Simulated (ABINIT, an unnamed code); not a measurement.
# Aluminum (Fm-3m): electron-phonon coupling, part 5 of 6

How strong is the electron-phonon coupling in Aluminum (Fm-3m)?

ABINIT 10.8.3; DFT PBE, scalar-relativistic, plane waves, PseudoDojo norm-conserving pseudopotentials.

So far, electron-phonon coupling constant: step 10 (electron-phonon sums) 0.533. Also logarithmic mean frequency weighted by the coupling (K): step 10 296. The relaxed cell has a = 4.039 Å (conventional setting).

## (11) Coupling on the Fermi surface

The same sum with Gaussians of 0.14 eV shows how far λ hangs on the way of summing.

The input, eph.abi:

```
# electron-phonon driver
optdriver 7
eph_task 1
getwfk_filepath "nscfo_WFK"
getddb_filepath "all_DDB"
getdvdb_filepath "all_DVDB"
ddb_ngqpt 6 6 6
eph_intmeth 1
eph_fsmear 0.005
eph_fsewin 0.15
symdynmat 0
dipdip 0
dipquad 0
quadquad 0
ph_ngqpt 18 18 18
ph_nqshift 1
ph_qshift 0.0 0.0 0.0
ph_intmeth 1
ph_smear 3.0 meV
ph_ndivsm 8
ph_nqpath 3
ph_qpath 
    0.0 0.0 0.0
    0.5 0.0 0.5
    0.625 0.25 0.625
prtphdos 0

# basis, mesh and filling
ecut 16.0
ngkpt 24 24 24
nshiftk 1
shiftk 0.0 0.0 0.0
istwfk *1
occopt 7
tsmear 0.01
nband 6
nstep 100
diemac 1000000.0
prtebands 0
prtgsr 0

# cell and atoms
acell 5.396704028 5.396704028 5.396704028
rprim 
    0.0 0.7071067812 0.7071067812
    0.7071067812 0.0 0.7071067812
    0.7071067812 0.7071067812 0.0
ntypat 1
znucl 13
natom 1
typat 1
xred 
    0.0 0.0 0.0
pp_dirpath "./pseudo"
pseudos "Al.upf"
```

Run with:

```sh
$ OMP_NUM_THREADS=1 mpirun -n 4 abinit eph.abi > eph.log
```

eph.abo, the main output file:

```text
[banners, grids, parts of the stress and lines that vanish by symmetry left out]
- input  file    -> eph.abi
- output file    -> eph.abo
- root for input  files -> ephi
- root for output files -> epho

 Symmetries : space group Fm -3 m (#225); Bravais cF (face-center cubic)
================================================================================
 Values of the parameters that define the memory need of the present run
     intxc =       0    ionmov =       0      iscf =       7    lmnmax =       6
     lnmax =       6     mgfft =      20  mpssoang =       3    mqgrid =    3001
     natom =       1  nloc_mem =       1    nspden =       1   nspinor =       1
    nsppol =       1      nsym =      48    n1xccc =    2501    ntypat =       1
    occopt =       7   xclevel =       2
-    mband =           6        mffmem =           1         mkmem =         104
       mpw =         348          nfft =        8000          nkpt =         413
================================================================================
================================================================================

--------------------------------------------------------------------------------
------------- Echo of variables that govern the present computation ------------
--------------------------------------------------------------------------------
-
- outvars: echo of selected default values
-   iomode0 =  0 , fftalg0 =312 , wfoptalg0 =  0
-
- outvars: echo of global parameters not present in the input file
-  max_nthreads =    1
-
 -outvars: echo values of preprocessed input variables --------
            acell      5.3967040280E+00  5.3967040280E+00  5.3967040280E+00 Bohr
              amu      2.69815390E+01
        ddb_ngqpt        6    6    6
           dipdip           0
          dipquad           0
             ecut      1.60000000E+01 Hartree
       eph_fsewin      1.50000000E-01 Hartree
       eph_fsmear      5.00000000E-03 Hartree
      eph_intmeth           1
-          fftalg         312
           istwfk        1    0    0    0    0    0    0    0    0    0
                         0    0    1    0    0    0    0    0    0    0
                         0    0    0    0    0    0    0    0    0    0
                         0    0    0    0    0    0    0    0    0    0
                         0    0    0    0    0    0    0    0    0    0
                       outvar_i_n : Printing only first  50 k-points.
              ixc     -101130
              kpt      0.00000000E+00  0.00000000E+00  0.00000000E+00
                       4.16666667E-02  0.00000000E+00  0.00000000E+00
                       8.33333333E-02  0.00000000E+00  0.00000000E+00
                       1.25000000E-01  0.00000000E+00  0.00000000E+00
                       [...]
                       outvar_i_n : Printing only first  50 k-points.
         kptrlatt       24    0    0      0   24    0      0    0   24
          kptrlen      1.29520897E+02
P           mkmem         104
            natom           1
            nband           6
            ngfft          20      20      20
             nkpt         413
            nstep         100
             nsym          48
           ntypat           1
              occ      2.000000  1.000000  0.000000  0.000000  0.000000  0.000000
                       2.000000  1.000000  0.000000  0.000000  0.000000  0.000000
                       2.000000  1.000000  0.000000  0.000000  0.000000  0.000000
                       2.000000  1.000000  0.000000  0.000000  0.000000  0.000000
                       [...]
                       prtocc : prtvol=0, do not print more k-points.
           occopt           7
        optdriver           7
       ph_intmeth        1
        ph_ndivsm           8
         ph_ngqpt       18   18   18
        ph_nqpath           3
         ph_smear      1.10247967E-04 Hartree
        prtebands           0
           prtgsr           0
         prtphdos           0
         quadquad           0
            rprim      0.0000000000E+00  7.0710678120E-01  7.0710678120E-01
                       7.0710678120E-01  0.0000000000E+00  7.0710678120E-01
                       7.0710678120E-01  7.0710678120E-01  0.0000000000E+00
          spgroup         225
        symdynmat        0
           symrel      1  0  0   0  1  0   0  0  1      -1  0  0   0 -1  0   0  0 -1
                       0 -1  1   0 -1  0   1 -1  0       0  1 -1   0  1  0  -1  1  0
                      -1  0  0  -1  0  1  -1  1  0       1  0  0   1  0 -1   1 -1  0
                       0  1 -1   1  0 -1   0  0 -1       0 -1  1  -1  0  1   0  0  1
                       [...]
            typat      1
              wtk        0.00007    0.00058    0.00058    0.00058    0.00058    0.00058
                         0.00058    0.00058    0.00058    0.00058    0.00058    0.00058
                         0.00029    0.00043    0.00174    0.00174    0.00174    0.00174
                         0.00174    0.00174    0.00174    0.00174    0.00174    0.00174
                       [...]
                       outvars : Printing only first  50 k-points.
            znucl       13.00000

================================================================================

 chkinp: Checking input parameters for consistency.

================================================================================
== DATASET  1 ==================================================================
-   mpi_nproc: 4, omp_nthreads: 1 (-1 if OMP is not activated)

--- !DatasetInfo
iteration_state: {dtset: 1, }
dimensions: {natom: 1, nkpt: 413, mband: 6, nsppol: 1, nspinor: 1, nspden: 1, mpw: 348, }
cutoff_energies: {ecut:  16.0, pawecutdg:  -1.0, }
electrons: {nelect:   3.00000000E+00, charge:   0.00000000E+00, occopt:   7.00000000E+00, tsmear:   1.00000000E-02, }
meta: {optdriver: 7, eph_task: 1, }
...

 mkfilename: getwfk from: nscfo_WFK

 mkfilename: getddb from: all_DDB

 mkfilename: getdvdb from: all_DVDB

- Reading GS states from WFK file: nscfo_WFK
- Reading DDB from file: all_DDB
- Reading DVDB from file: all_DVDB

  ==== Info on the Cryst% object ====
 Real(R)+Recip(G) space primitive vectors, cartesian coordinates (Bohr,Bohr^-1):
 R(1)=  0.0000000  3.8160460  3.8160460  G(1)= -0.1310257  0.1310257  0.1310257
 R(2)=  3.8160460  0.0000000  3.8160460  G(2)=  0.1310257 -0.1310257  0.1310257
 R(3)=  3.8160460  3.8160460  0.0000000  G(3)=  0.1310257  0.1310257 -0.1310257
 Unit cell volume ucvol=  1.1114011E+02 bohr^3
 Angles (23,13,12)=  6.00000000E+01  6.00000000E+01  6.00000000E+01 degrees
 Time-reversal symmetry is present
 Reduced atomic positions [iatom, xred, symbol]:
    1)    0.0000000  0.0000000  0.0000000  Al

 DDB file with 16 blocks has been read.
- Cannot find dielectric tensor and Born effective charges in DDB file: all_DDB
 Values initialized with zeros.
- Cannot find quadrupole tensor in DDB file: all_DDB
 Values initialized with zeros.
       Homogeneous q point set in the B.Z.
 Grid q points  :      216
 greater than 80, so only write 20 of them
  1)   0.00000000E+00  0.00000000E+00  0.00000000E+00
  2)   1.66666667E-01  0.00000000E+00  0.00000000E+00
  3)   3.33333333E-01  0.00000000E+00  0.00000000E+00
  4)   5.00000000E-01  0.00000000E+00  0.00000000E+00
  5)  -3.33333333E-01  0.00000000E+00  0.00000000E+00
  6)  -1.66666667E-01  0.00000000E+00  0.00000000E+00
  7)   0.00000000E+00  1.66666667E-01  0.00000000E+00
  8)   1.66666667E-01  1.66666667E-01  0.00000000E+00
  9)   3.33333333E-01  1.66666667E-01  0.00000000E+00
 10)   5.00000000E-01  1.66666667E-01  0.00000000E+00
 11)  -3.33333333E-01  1.66666667E-01  0.00000000E+00
 12)  -1.66666667E-01  1.66666667E-01  0.00000000E+00
 13)   0.00000000E+00  3.33333333E-01  0.00000000E+00
 14)   1.66666667E-01  3.33333333E-01  0.00000000E+00
 15)   3.33333333E-01  3.33333333E-01  0.00000000E+00
 16)   5.00000000E-01  3.33333333E-01  0.00000000E+00
 17)  -3.33333333E-01  3.33333333E-01  0.00000000E+00
 18)  -1.66666667E-01  3.33333333E-01  0.00000000E+00
 19)   0.00000000E+00  5.00000000E-01  0.00000000E+00
 20)   1.66666667E-01  5.00000000E-01  0.00000000E+00

 The interatomic forces have been obtained

--- Pseudopotential description ------------------------------------------------
- pspini: atom type   1  psp file is ./pseudo/Al.upf

   1.22442163E+01                                ecore*ucvol(ha*bohr**3)
--------------------------------------------------------------------------------

 Linear tetrahedron method.
 Mesh step:  10.0 (meV) with npts: 3301
 From emin:  -4.6 to emax:  28.4 (eV)
 Number of k-points in the IBZ: 413
 Fermi level:   6.97865592E+00 (eV)
 Total electron DOS at Fermi level in states/eV:   3.83059265E-01
 Total number of electrons at eF:    3.0

- Writing electron DOS to file: epho_EDOS

 ==== Fermi surface info ====
 FS integration done with gaussian method and broadening:  0.1 (meV)
 Total number of k-points in the full mesh: 13824
 For spin: 1
    Number of BZ k-points close to the Fermi surface: 11835 [ 85.6 %]
    Maximum number of bands crossing the Fermi level: 4
    min band: 1
    Max band: 4

 q-point =    0.000000E+00    0.000000E+00    0.000000E+00
 Mode number    Frequency (Ha)  Linewidth (Ha)  Lambda(q,n)
    1        0.000000E+00    0.000000E+00    0.000000E+00
    2        0.000000E+00    0.000000E+00    0.000000E+00
    3        0.000000E+00    0.000000E+00    0.000000E+00

 q-point =    1.666667E-01    0.000000E+00    0.000000E+00
 Mode number    Frequency (Ha)  Linewidth (Ha)  Lambda(q,n)
    1        3.522993E-04    7.380155E-07    1.815831E-01
    2        3.522993E-04    7.380156E-07    1.815831E-01
    3        7.261491E-04    9.597460E-06    5.558251E-01

 q-point =    3.333333E-01    0.000000E+00    0.000000E+00
 Mode number    Frequency (Ha)  Linewidth (Ha)  Lambda(q,n)
    1        5.959731E-04    1.321960E-06    1.136576E-01
    2        5.959731E-04    1.321960E-06    1.136576E-01
    3        1.259209E-03    6.115168E-06    1.177731E-01

 q-point =    5.000000E-01    0.000000E+00    0.000000E+00
 Mode number    Frequency (Ha)  Linewidth (Ha)  Lambda(q,n)
    1        6.384903E-04    2.852090E-06    2.136428E-01
    2        6.384903E-04    2.852090E-06    2.136427E-01
    3        1.422939E-03    1.243783E-05    1.875883E-01

 q-point =    1.666667E-01    1.666667E-01    0.000000E+00
 Mode number    Frequency (Ha)  Linewidth (Ha)  Lambda(q,n)
    1        4.329756E-04    2.977007E-06    4.849383E-01
    2        4.329756E-04    2.977007E-06    4.849383E-01
[...]
q-point =    3.333333E-01    1.666667E-01    0.000000E+00
 Mode number    Frequency (Ha)  Linewidth (Ha)  Lambda(q,n)
[...]
q-point =    5.000000E-01    1.666667E-01    0.000000E+00
 Mode number    Frequency (Ha)  Linewidth (Ha)  Lambda(q,n)
[...]
q-point =   -3.333333E-01    1.666667E-01    0.000000E+00
 Mode number    Frequency (Ha)  Linewidth (Ha)  Lambda(q,n)
[...]
q-point =   -1.666667E-01    1.666667E-01    0.000000E+00
 Mode number    Frequency (Ha)  Linewidth (Ha)  Lambda(q,n)
[...]
q-point =    3.333333E-01    3.333333E-01    0.000000E+00
 Mode number    Frequency (Ha)  Linewidth (Ha)  Lambda(q,n)
[...]
q-point =    5.000000E-01    3.333333E-01    0.000000E+00
 Mode number    Frequency (Ha)  Linewidth (Ha)  Lambda(q,n)
[...]
q-point =   -3.333333E-01    3.333333E-01    0.000000E+00
 Mode number    Frequency (Ha)  Linewidth (Ha)  Lambda(q,n)
[...]
q-point =    5.000000E-01    5.000000E-01    0.000000E+00
 Mode number    Frequency (Ha)  Linewidth (Ha)  Lambda(q,n)
[...]
q-point =    5.000000E-01    3.333333E-01    1.666667E-01
 Mode number    Frequency (Ha)  Linewidth (Ha)  Lambda(q,n)
[...]
3        1.323350E-03    1.809349E-05    3.155050E-01

 q-point =   -3.333333E-01    3.333333E-01    1.666667E-01
 Mode number    Frequency (Ha)  Linewidth (Ha)  Lambda(q,n)
    1        8.534828E-04    2.118206E-06    8.879982E-02
    2        1.139140E-03    5.708882E-06    1.343478E-01
    3        1.334696E-03    8.882956E-06    1.522742E-01

 q-point =   -3.333333E-01    5.000000E-01    1.666667E-01
 Mode number    Frequency (Ha)  Linewidth (Ha)  Lambda(q,n)
    1        9.710755E-04    4.190966E-06    1.357193E-01
    2        1.072859E-03    9.838010E-06    2.610091E-01
    3        1.307463E-03    6.210025E-06    1.109349E-01

 lambda=   0.5722

== END DATASET(S) ==============================================================
================================================================================

 -outvars: echo values of variables after computation
            acell      5.3967040280E+00  5.3967040280E+00  5.3967040280E+00 Bohr
           etotal      0.0000000000E+00
            fcart      0.0000000000E+00  0.0000000000E+00  0.0000000000E+00
           strten      0.0000000000E+00  0.0000000000E+00  0.0000000000E+00
================================================================================
```

Numbers from this step:

| Quantity | Value |
| --- | --- |
| electron-phonon coupling constant | 0.5722 |
| logarithmic mean frequency weighted by the coupling | 294.1 K |

Couplings of single modes at the solved wavevectors; frequencies and widths converted from Hartree. Mode couplings, the first 40 of 45 rows:

```csv
q (fractions),mode,frequency (cm⁻¹),lambda,linewidth (GHz)
0.1667 0 0,1,77.3,0.1816,4.86
0.1667 0 0,2,77.3,0.1816,4.86
0.1667 0 0,3,159.4,0.5558,63.15
0.3333 0 0,1,130.8,0.1137,8.7
0.3333 0 0,2,130.8,0.1137,8.7
0.3333 0 0,3,276.4,0.1178,40.24
0.5 0 0,1,140.1,0.2136,18.77
0.5 0 0,2,140.1,0.2136,18.77
0.5 0 0,3,312.3,0.1876,81.84
0.1667 0.1667 0,1,95,0.4849,19.59
0.1667 0.1667 0,2,95,0.4849,19.59
0.1667 0.1667 0,3,171.2,0.3524,46.21
0.3333 0.1667 0,1,140.2,0.2065,18.16
0.3333 0.1667 0,2,154.2,0.1099,11.69
0.3333 0.1667 0,3,253.8,0.2977,85.75
0.5 0.1667 0,1,155.7,0.1988,21.56
0.5 0.1667 0,2,193.7,0.1409,23.64
0.5 0.1667 0,3,302.4,0.309,126.4
-0.3333 0.1667 0,1,152.6,0.0303,3.16
-0.3333 0.1667 0,2,195.8,0.0582,9.98
-0.3333 0.1667 0,3,293.4,0.1801,69.36
-0.1667 0.1667 0,1,118.4,0.0239,1.5
-0.1667 0.1667 0,2,143.5,0.2459,22.64
-0.1667 0.1667 0,3,219.2,0.566,121.7
0.3333 0.3333 0,1,161.6,0.2035,23.77
0.3333 0.3333 0,2,161.6,0.2035,23.77
0.3333 0.3333 0,3,263.6,0.2845,88.38
0.5 0.3333 0,1,185.5,0.1228,18.89
0.5 0.3333 0,2,221.2,0.189,41.36
0.5 0.3333 0,3,300.9,0.1605,65
-0.3333 0.3333 0,1,180.2,0.0764,11.1
-0.3333 0.3333 0,2,275.9,0.2344,79.84
-0.3333 0.3333 0,3,279.1,0.3464,120.7
0.5 0.5 0,1,196.1,0.4287,73.74
0.5 0.5 0,2,196.1,0.4287,73.74
0.5 0.5 0,3,331.6,0.2703,133
0.5 0.3333 0.1667,1,175.3,0.1454,20
0.5 0.3333 0.1667,2,211,0.1414,28.16
0.5 0.3333 0.1667,3,290.4,0.3155,119
-0.3333 0.3333 0.1667,1,187.3,0.0888,13.94
```

ω_log is not in the output file: it is worked out here from the mode couplings with the weights of the stars. The run also writes an interpolated α²F; it is smeared by 3 meV, which distorts soft spectra, and is not used here.

λ sums to 0.57 on the q mesh, where the acoustic modes at Γ count as zero, against 0.53 by tetrahedra; the strongest single coupling, 0.57, is that of mode 3 at q = (-0.1667 0.1667 0).

## (12) Electron-phonon sums

The same sum with Gaussians of 0.27 eV shows how far λ hangs on the way of summing.

eph.abi, as its differences from that of step 11:

```diff
@@ -8,3 +8,3 @@
 eph_intmeth 1
-eph_fsmear 0.005
+eph_fsmear 0.01
 eph_fsewin 0.15
```

eph.abo, the main output file:

```text
[banners, grids, parts of the stress and lines that vanish by symmetry left out]
- input  file    -> eph.abi
- output file    -> eph.abo
- root for input  files -> ephi
[...]
Symmetries : space group Fm -3 m (#225); Bravais cF (face-center cubic)
[...]
mpw =         348          nfft =        8000          nkpt =         413
[...]
== DATASET  1 ==================================================================
[...]
cutoff_energies: {ecut:  16.0, pawecutdg:  -1.0, }
[...]
Total number of k-points in the full mesh: 13824
[...]
lambda=   0.4717
[...]
fcart      0.0000000000E+00  0.0000000000E+00  0.0000000000E+00
           strten      0.0000000000E+00  0.0000000000E+00  0.0000000000E+00
================================================================================

[key lines of the parts left out:]
Fermi level:   6.97865592E+00 (eV)
```

This step gave:

```
electron-phonon coupling constant                   : 0.4717
logarithmic mean frequency weighted by the coupling : 298.5 K
```

Couplings of single modes at the solved wavevectors; frequencies and widths converted from Hartree. Mode couplings, the first 40 of 45 rows:

```csv
q (fractions),mode,frequency (cm⁻¹),lambda,linewidth (GHz)
0.1667 0 0,1,77.3,0.1877,5.02
0.1667 0 0,2,77.3,0.1877,5.02
0.1667 0 0,3,159.4,0.3891,44.2
0.3333 0 0,1,130.8,0.0611,4.67
0.3333 0 0,2,130.8,0.0611,4.67
0.3333 0 0,3,276.4,0.1671,57.09
0.5 0 0,1,140.1,0.1404,12.34
0.5 0 0,2,140.1,0.1404,12.34
0.5 0 0,3,312.3,0.2015,87.92
0.1667 0.1667 0,1,95,0.3156,12.75
0.1667 0.1667 0,2,95,0.3156,12.75
0.1667 0.1667 0,3,171.2,0.3456,45.32
0.3333 0.1667 0,1,140.2,0.1553,13.66
0.3333 0.1667 0,2,154.2,0.0994,10.57
0.3333 0.1667 0,3,253.8,0.2752,79.29
0.5 0.1667 0,1,155.7,0.1512,16.4
0.5 0.1667 0,2,193.7,0.1216,20.4
0.5 0.1667 0,3,302.4,0.2417,98.84
-0.3333 0.1667 0,1,152.6,0.0298,3.1
-0.3333 0.1667 0,2,195.8,0.0852,14.61
-0.3333 0.1667 0,3,293.4,0.1719,66.2
-0.1667 0.1667 0,1,118.4,0.0277,1.74
-0.1667 0.1667 0,2,143.5,0.1734,15.97
-0.1667 0.1667 0,3,219.2,0.4024,86.48
0.3333 0.3333 0,1,161.6,0.1783,20.83
0.3333 0.3333 0,2,161.6,0.1783,20.83
0.3333 0.3333 0,3,263.6,0.226,70.24
0.5 0.3333 0,1,185.5,0.1138,17.52
0.5 0.3333 0,2,221.2,0.1302,28.5
0.5 0.3333 0,3,300.9,0.17,68.83
-0.3333 0.3333 0,1,180.2,0.0558,8.11
-0.3333 0.3333 0,2,275.9,0.1742,59.33
-0.3333 0.3333 0,3,279.1,0.1879,65.44
0.5 0.5 0,1,196.1,0.2013,34.62
0.5 0.5 0,2,196.1,0.2013,34.62
0.5 0.5 0,3,331.6,0.1674,82.31
0.5 0.3333 0.1667,1,175.3,0.0951,13.08
0.5 0.3333 0.1667,2,211,0.133,26.48
0.5 0.3333 0.1667,3,290.4,0.2308,87.1
-0.3333 0.3333 0.1667,1,187.3,0.1018,15.98
```

ω_log is not in the output file: it is worked out here from the mode couplings with the weights of the stars. The run also writes an interpolated α²F; it is smeared by 3 meV, which distorts soft spectra, and is not used here.

λ sums to 0.47 on the q mesh, where the acoustic modes at Γ count as zero, against 0.53 by tetrahedra; the strongest single coupling, 0.40, is that of mode 3 at q = (-0.1667 0.1667 0).

## (13) The ways of summing compared

On a dense enough mesh, tetrahedra and narrow Gaussians give the same coupling.

λ by way of summing:

```csv
Fermi-surface sums,lambda (q mesh),ω_log (K)
tetrahedra,0.5333,295.9
Gaussian 0.005 Ha,0.5722,294.1
Gaussian 0.01 Ha,0.4717,298.5
```

An estimate of Tc was made after this but is left out: it hangs exponentially on λ, which these sums or this cell don't settle.

On the q mesh λ spans 0.47 to 0.57, so the value hangs on the way of summing and is not settled.

(Part 5 of 6 ends here.)

[Host names and launcher messages were left out of these logs when they were recorded.]

[Logs are printed without paths, hosts, clocks, repeated set-up lines and the standing remarks that a program may print on its own settings, such as how far it seeks lower states.]

[Hosts, paths, dates, database ids (printed as entryN), source tags and the programs' standing remarks are cut or masked in the printed files.]
